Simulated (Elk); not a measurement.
# GaAs: optical spectrum from first principles

Wanted: where GaAs starts to absorb, how strongly, and its refractive index.

Calculated with Elk 11.2.3 (patched build); DFT, PBE, all-electron APW+lo, Dirac cores, scalar-relativistic bands, independent-particle optical response without local fields.

### Step 1. The starting structure

Symmetry: F-43m, No. 216, cubic system. Conventional cell: a = 5.654 Å, b = 5.654 Å, c = 5.654 Å, α = 90.00°, β = 90.00°, γ = 90.00°. As has 4 Ga at 2.45 Å nearest. Nearest to Ga lie 4 As at 2.45 Å. Farther neighbours are not listed.

### Step 2. Ground state

First the ground state: is it a metal or has it a gap?

This step: DFT, PBE, all-electron APW+lo, Dirac cores, scalar-relativistic bands, ground state (Elk 11.2.3 (patched build)).

Input file elk.in:

```
tasks
  0
  120

xctype
  20

nempty
  10

lorbcnd
  .true.

rgkmax
  7.0

swidth
  0.0018375

maxscl
  100

epsengy
  1e-05

sppath
  './'

avec
  0.000000000000 5.341972295398 5.341972295398
  5.341972295398 0.000000000000 5.341972295398
  5.341972295398 5.341972295398 0.000000000000

atoms
  2
  'As.in'
  1
  0.750000000000 0.750000000000 0.750000000000   0.000 0.000 0.000
  'Ga.in'
  1
  0.000000000000 0.000000000000 0.000000000000   0.000 0.000 0.000

ngridk
  9 9 9
```

Started as:

```sh
OMP_NUM_THREADS=4 elk
```

Numbers of over 12 decimals in the logs are rounded to 6 here.

Log:

```text
┌─────────────────────────┐
│ Elk code version 11.2.3 │
└─────────────────────────┘

All units are atomic (Hartree, Bohr, etc.)

┌─────────────────────────────────────────────────┐
│ Ground-state run starting from atomic densities │
└─────────────────────────────────────────────────┘

Lattice vectors :
   0.000000000       5.341972295       5.341972295
   5.341972295       0.000000000       5.341972295
   5.341972295       5.341972295       0.000000000

Reciprocal lattice vectors :
 -0.5880960214      0.5880960214      0.5880960214
  0.5880960214     -0.5880960214      0.5880960214
  0.5880960214      0.5880960214     -0.5880960214

Unit cell volume      :    304.8841798
Brillouin zone volume :   0.8135883391

Muffin-tin inner radius fraction :   0.1000000000E-01

Nuclei treated as point charges

Species : 1 (As)
 parameters loaded from : As.in
 name : arsenic
 nuclear charge    :   -33.00000000
 electronic charge :    33.00000000
 atomic mass :    136573.7220
 muffin-tin radius :    2.288141857
 number of radial points in muffin-tin :    993
 inner part over the whole radius :   0.9844053869E-02
 number on inner part of muffin-tin    :    701
 approximate nuclear radius :   0.7712558785E-04
 number of mesh points to nuclear radius :    342
 atomic positions (lattice), magnetic fields (Cartesian) :
  1 :   0.00000000  0.00000000  0.00000000    0.00000000  0.00000000  0.00000000

Species : 2 (Ga)
 parameters loaded from : Ga.in
 name : gallium
 nuclear charge    :   -31.00000000
 electronic charge :    31.00000000
 atomic mass :    127097.2539
 muffin-tin radius :    2.288141857
 number of radial points in muffin-tin :    993
 inner part over the whole radius :   0.9935058634E-02
 number on inner part of muffin-tin    :    701
 approximate nuclear radius :   0.7562051033E-04
 number of mesh points to nuclear radius :    340
 atomic positions (lattice), magnetic fields (Cartesian) :
  1 :   0.25000000  0.25000000  0.25000000    0.00000000  0.00000000  0.00000000

Total number of atoms per unit cell :    2
Total muffin-tin volume :    100.3615690
 ratio of muffin-tin to unit cell volume :   0.3291793266

Spin treatment :
 spin-unpolarised

Number of Bravais lattice symmetries :   48
Number of crystal symmetries         :   24
Crystal has no inversion symmetry
Complex Hermitian eigensolver will be used

k-point grid :      9     9     9
k-point offset :    0.000000000       0.000000000       0.000000000
k-point set is reduced with full crystal symmetry group
Total number of k-points :       55

Muffin-tin radius times maximum |G+k| :    7.000000000
 using average radius
Maximum |G+k| for APW functions       :    3.059250884
Maximum (1/2)|G+k|²                   :    4.679507987
Maximum |G| for potential and density :    12.00000000
Constant for pseudocharge density :    7
 order of it for each species :   14  14
 order of it for pair densities of each species (exact exchange by exxq0 0: 14) :   10  10
Radial integration step length :    1

G-vector grid sizes :     30    30    30
Number of G-vectors :     8873

Maximum angular momentum used for
 APW functions            :    8
 outer part of muffin-tin :    6
 inner part of muffin-tin :    2

Total nuclear charge    :   -64.00000000
Total core charge       :    36.00000000
Total valence charge    :    28.00000000
Total excess charge     :    0.000000000
Total electronic charge :    64.00000000

Effective Wigner radius, rₛ :    1.043811560

Number of empty states         :     20
Total number of valence states :     35
Total number of core states    :     36

Conduction state local-orbitals added automatically
Third-order local-orbitals added for an l without core states : F
Total number of local-orbitals :    127

Exchange-correlation functional :     20     0     0
 Perdew-Burke-Ernzerhof, Phys. Rev. Lett. 77, 3865 (1996)
 gradient requirement :    1
 generalised gradient approximation (GGA)

Smearing type :    3
 Fermi-Dirac
Smearing width :   0.1837500000E-02
Effective electronic temperature (K) :    580.2366081

Mixing type :    3
 Broyden mixing, J. Phys. A: Math. Gen. 17, L317 (1984)

Kohn-Sham potential initialised from atomic data

┌──────────────────────────────┐
│ Self-consistent loop started │
└──────────────────────────────┘

┌─────────────────┐
│ Loop number : 1 │
└─────────────────┘

Energies :
 Fermi                       :     0.88490420497987E-01
 sum of occupied eigenvalues :     -2428.2946472533
 electron kinetic            :      4294.3023738232
 core electron kinetic       :      3978.7344102964
 Coulomb                     :     -8340.3282101222
 Coulomb potential           :     -6510.0401513762
 nuclear-nuclear             :     -516.65038874014
 electron-nuclear            :     -9148.0638751188
 Hartree                     :      1324.3860537367
 Madelung                    :     -5085.3081344340
 xc potential                :     -212.55686970031
 exchange                    :     -156.44651902830
 correlation                 :     -3.123366
 electron entropic           :    -0.40322395330880E-07
 total energy                :     -4205.5957209738

Density of states at Fermi energy :   0.1219799603E-02
 (states/Hartree/unit cell)

Estimated indirect band gap :   0.3104103743E-01
 from k-point 1 to k-point 1
Estimated direct band gap   :   0.3104103743E-01
 at k-point 1

Charges :
 core                        :    36.00000000
 valence                     :    28.00000000
 interstitial                :    3.219621696
 muffin-tins (core leakage)
  species : 1 (As)
   atom 1                    :    31.38145403     (  0.2847883576E-03)
  species : 2 (Ga)
   atom 1                    :    29.39892427     (  0.1405589039E-02)
 total in muffin-tins        :    60.78037830
 total calculated charge     :    63.99823760
 total charge                :    64.00000000
 error                       :   0.1762404312E-02

┌─────────────────┐
│ Loop number : 2 │
└─────────────────┘

Energies :
 Fermi                       :     0.89383633249256E-01
 sum of occupied eigenvalues :     -2428.2475060366
 electron kinetic            :      4294.1433384494
 core electron kinetic       :      3978.6261763656
 Coulomb                     :     -8340.3398562541
 Coulomb potential           :     -6510.0327322558
 nuclear-nuclear             :     -516.65038874014
 electron-nuclear            :     -9148.0938223464
 Hartree                     :      1324.4043548325
 Madelung                    :     -5085.3234901261
 xc potential                :     -212.35811223011
 exchange                    :     -156.44758394363
 correlation                 :     -3.123391
 electron entropic           :    -0.42062849141059E-07
 total energy                :     -4205.7674926728

Density of states at Fermi energy :   0.1278762712E-02
 (states/Hartree/unit cell)

Estimated indirect band gap :   0.3086615001E-01
 from k-point 1 to k-point 1
Estimated direct band gap   :   0.3086615001E-01
 at k-point 1

Charges :
 core                        :    36.00000000
 valence                     :    28.00000000
 interstitial                :    3.219871423
 muffin-tins (core leakage)
  species : 1 (As)
   atom 1                    :    31.37937921     (  0.2848380601E-03)
  species : 2 (Ga)
   atom 1                    :    29.40074936     (  0.1404497460E-02)
 total in muffin-tins        :    60.78012858
 total calculated charge     :    63.99823892
 total charge                :    64.00000000
 error                       :   0.1761076902E-02

RMS change in Kohn-Sham potential (target) :   0.1811172371     (  0.1000000000E-05)
Absolute change in total energy (target)   :   0.1717716990     (  0.1000000000E-04)

[... 13 loops left out ...]

┌──────────────────┐
│ Loop number : 16 │
└──────────────────┘

Energies :
 Fermi                       :     0.186441
 sum of occupied eigenvalues :     -2422.4000602579
 electron kinetic            :      4294.7142573934
 core electron kinetic       :      3978.3539112276
 Coulomb                     :     -8340.3522393421
 Coulomb potential           :     -6509.5116854696
 nuclear-nuclear             :     -516.65038874014
 electron-nuclear            :     -9148.5901574605
 Hartree                     :      1324.8883068585
 Madelung                    :     -5085.5963966072
 xc potential                :     -207.60263218163
 exchange                    :     -156.47378438685
 correlation                 :     -3.124391
 electron entropic           :    -0.69094233674352E-06
 total energy                :     -4205.2361578023

Density of states at Fermi energy :   0.3145861139E-01
 (states/Hartree/unit cell)

Estimated indirect band gap :   0.1899036321E-01
 from k-point 1 to k-point 1
Estimated direct band gap   :   0.1899036321E-01
 at k-point 1

Charges :
 core                        :    36.00000000
 valence                     :    28.00000000
 interstitial                :    3.232184701
 muffin-tins (core leakage)
  species : 1 (As)
   atom 1                    :    31.27821990     (  0.2836654150E-03)
  species : 2 (Ga)
   atom 1                    :    29.48959540     (  0.1356658317E-02)
 total in muffin-tins        :    60.76781530
 total calculated charge     :    63.99830414
 total charge                :    64.00000000
 error                       :   0.1695857989E-02

RMS change in Kohn-Sham potential (target) :   0.5766483970E-08 (  0.1000000000E-05)
Absolute change in total energy (target)   :   0.2849756129E-05 (  0.1000000000E-04)

Convergence targets achieved

┌──────────────────┐
│ Loop number : 17 │
└──────────────────┘

Energies :
 Fermi                       :     0.186441
 sum of occupied eigenvalues :     -2422.4000603485
 electron kinetic            :      4294.7142573063
 core electron kinetic       :      3978.3539111672
 Coulomb                     :     -8340.3522393051
 Coulomb potential           :     -6509.5116854076
 nuclear-nuclear             :     -516.65038874014
 electron-nuclear            :     -9148.5901574491
 Hartree                     :      1324.8883068841
 Madelung                    :     -5085.5963966013
 xc potential                :     -207.60263224718
 exchange                    :     -156.47378438625
 correlation                 :     -3.124391
 electron entropic           :    -0.69094228425040E-06
 total energy                :     -4205.2361578518

Density of states at Fermi energy :   0.3145860853E-01
 (states/Hartree/unit cell)

Estimated indirect band gap :   0.1899036356E-01
 from k-point 1 to k-point 1
Estimated direct band gap   :   0.1899036356E-01
 at k-point 1

Charges :
 core                        :    36.00000000
 valence                     :    28.00000000
 interstitial                :    3.232184692
 muffin-tins (core leakage)
  species : 1 (As)
   atom 1                    :    31.27821991     (  0.2836654158E-03)
  species : 2 (Ga)
   atom 1                    :    29.48959540     (  0.1356658319E-02)
 total in muffin-tins        :    60.76781531
 total calculated charge     :    63.99830414
 total charge                :    64.00000000
 error                       :   0.1695857994E-02

┌──────────────────────────────┐
│ Self-consistent loop stopped │
└──────────────────────────────┘

Warning : core states of species 1 leak from the muffin-tin :   0.2836654158E-03

Warning : core states of species 2 leak from the muffin-tin :   0.1356658319E-02

Wrote STATE.OUT
```

Run time: 13 s. Hardware: 4 threads of Arm Neoverse V2, shared host; peak memory 0.1 GiB; 48 s of CPU time.

This step gave:

- total energy: -4205 Ha
- Fermi energy: 5.073 eV
- DOS at the Fermi level: 0.001156 states/eV/cell
- gap on the k-mesh: 0.5168 eV
- direct gap on the mesh: 0.5168 eV

There is a gap, 0.52 eV on this mesh (points off the mesh can give less), so no carriers' term is needed.

### Step 3. Independent particles

With the density converged, the vertical transitions are summed over the zone.

This step: DFT, PBE, all-electron APW+lo, Dirac cores, scalar-relativistic bands, independent-particle optical response without local fields (Elk 11.2.3 (patched build)).

elk.in, as its differences from that of step 2:

```diff
@@ -1,4 +1,6 @@
 tasks
-  0
-  120
+  121
+
+optcomp
+  1 1
 
@@ -17,9 +19,7 @@
 swidth
-  0.0018375
+  0.0055124
 
-maxscl
-  100
-
-epsengy
-  1e-05
+wplot
+  400 100 0
+  0.0 0.51449
```

Started as:

```sh
OMP_NUM_THREADS=4 elk
```

Log:

```text
┌─────────────────────────────────┐
│ Elk code version 11.2.3 started │
└─────────────────────────────────┘

Info(readinput): the functional depends on the density's gradient
 muffin-tin radial points multiplied by    2.00000
 (not where nrmtscf is given)

┌────────────────────┐
│ Current task : 121 │
└────────────────────┘
Info(checkmt): changed muffin-tin radius of species 1 (As) from   2.4000 to   2.2881
Info(checkmt): changed muffin-tin radius of species 2 (Ga) from   2.4000 to   2.2881

Info(findsymcrys): atomic basis shift (lattice) :
  0.2500000000      0.2500000000      0.2500000000
See GEOMETRY.OUT for new atomic positions

Info(dielectric):
 dielectric tensor written to EPSILON_ij.OUT
 optical conductivity written to SIGMA_ij.OUT
 for components
  i = 1, j = 1

┌──────────────────┐
│ Elk code stopped │
└──────────────────┘
```

Wall time 0.8 s (4 threads); peak memory 0.03 GiB; 3.5 s of CPU time.

This step gave:

| Quantity | Value |
| --- | --- |
| electronic dielectric constant ε∞, mean over x, y and z (by symmetry where fewer were run) | 23.74 |

The Im ε, E ∥ x has structure finer than the step of the table below, so its rows give means over 0.5 eV, whole bins alone (the curve runs from 0 to 14.0 eV). Peaks (eV: height): 0.52: 17.3, 2.13: 20.8, 4.20: 30.2, 5.42: 16.4.

Sum at mesh points, not converged in k; values under the direct gap are tails of Lorentzian lines. Im ε, E ∥ x against photon energy; means over each step:

```
photon energy (eV)  Im ε, E ∥ x
               0.5         10.6
               1.0         2.61
               1.5         4.96
               2.0         14.1
               2.5         9.81
               3.0         11.5
               3.5         14.3
               4.0         21.7
               4.5         17.3
               5.0         9.99
               5.5         14.8
               6.0         7.08
               6.5         4.90
               7.0         4.09
               7.5         2.88
               8.0         2.92
               8.5         2.37
               9.0         2.26
               9.5         1.35
              10.0         1.10
              10.5         1.21
              11.0         1.12
              11.5        0.659
              12.0        0.524
              12.5        0.575
              13.0        0.469
              13.5        0.500
```

The reflectivity at normal incidence, E ∥ x has structure finer than the step of the table below, so its rows give means over 0.5 eV, whole bins alone (the curve runs from 0 to 14.0 eV). Peaks (eV: height): 4.41: 62.9, 5.98: 68.1, 7.38: 62.2, 8.36: 57.9, 9.38: 64.4, 11.38: 65.4, 13.86: 55.7.

Sum at mesh points, not converged in k. Table of reflectivity at normal incidence, E ∥ x by photon energy; means over each step:

```
photon energy (eV)  reflectivity at normal incidence, E ∥ x (%)
               0.5                                         42.8
               1.0                                         32.7
               1.5                                         40.3
               2.0                                         45.3
               2.5                                         37.0
               3.0                                         39.9
               3.5                                         42.9
               4.0                                         50.2
               4.5                                         61.5
               5.0                                         43.7
               5.5                                         57.1
               6.0                                         66.0
               6.5                                         59.5
               7.0                                         59.1
               7.5                                         58.6
               8.0                                         52.5
               8.5                                         53.1
               9.0                                         56.2
               9.5                                         62.7
              10.0                                         57.1
              10.5                                         50.2
              11.0                                         53.3
              11.5                                         62.9
              12.0                                         59.4
              12.5                                         51.6
              13.0                                         50.4
              13.5                                         46.7
```

Sum at mesh points, not converged in k; values under the direct gap are tails of Lorentzian lines. The loss function −Im 1/ε at q → 0, E ∥ x by energy loss; read off at these points:

```
energy loss (eV)  loss function −Im 1/ε at q → 0, E ∥ x
            0.00                                      0
            0.50                                 0.0259
            1.00                                 0.0121
            1.50                                0.00973
            2.00                                 0.0215
            2.50                                 0.0599
            3.00                                 0.0430
            3.50                                 0.0458
            4.00                                 0.0326
            4.50                                 0.0487
            5.00                                  0.111
            5.50                                 0.0564
            6.00                                 0.0618
            6.50                                  0.103
            7.00                                  0.111
            7.50                                  0.139
            8.00                                  0.180
            8.50                                  0.207
            9.00                                  0.178
            9.50                                  0.200
           10.00                                  0.291
           10.50                                  0.393
           11.00                                  0.343
           11.50                                  0.322
           12.00                                  0.450
           12.50                                  0.603
           13.00                                  0.858
           13.26                                   1.02
           13.50                                  0.928
```

From ε follow the optical constants at some laser and lamp lines:

```
wavelength (nm)     n      k  R (%)     1/α
           1550  3.27  0.630   29.8  196 nm
           1064  3.89  0.243   35.1  348 nm
            800  4.54  0.537   41.4  119 nm
            450  3.87  1.336   39.3   27 nm
            405  3.71  1.569   39.8   21 nm
            248  2.22  1.998   38.2  9.9 nm
            193  0.99  2.483   60.9  6.2 nm
```

Below the direct gap, k and the depth come from the tails of the Lorentzian lines, not from transitions.

Rows near the edge hang on the gap, which this functional as a rule makes too small, and phonon-assisted absorption is left out.

### Step 4. Outcome

```json
{
 "electronic dielectric constant ε∞, mean over x, y and z (by symmetry where fewer were run) (independent particles)": "23.7"
}
```

In words: At this level (PBE, independent particles) GaAs has ε∞ = 23.7 and n = 3.27 at 1550 nm. On the mesh the gap is 0.52 eV and the least direct gap 0.52 eV. Excitons and phonon-assisted transitions are missing, and so are local fields; PBE gaps are as a rule too small, which pulls the onset down and ε∞ up. The sum runs over mesh points 0.21 Å⁻¹ apart with no interpolation, so peaks are partly noise of the mesh; over so small a direct gap single mesh points weigh heavily, so ε∞, n and their changes from run to run can be far off.

[Machine, clock and banner lines and Python warnings are left out of the logs.]

[Logs are printed without paths, hosts, clocks, repeated set-up lines and the standing remarks that a program may print on its own settings, such as how far it seeks lower states.]

[Hosts, paths, dates, database ids (printed as entryN), source tags and the programs' standing remarks are cut or masked in the printed files.]
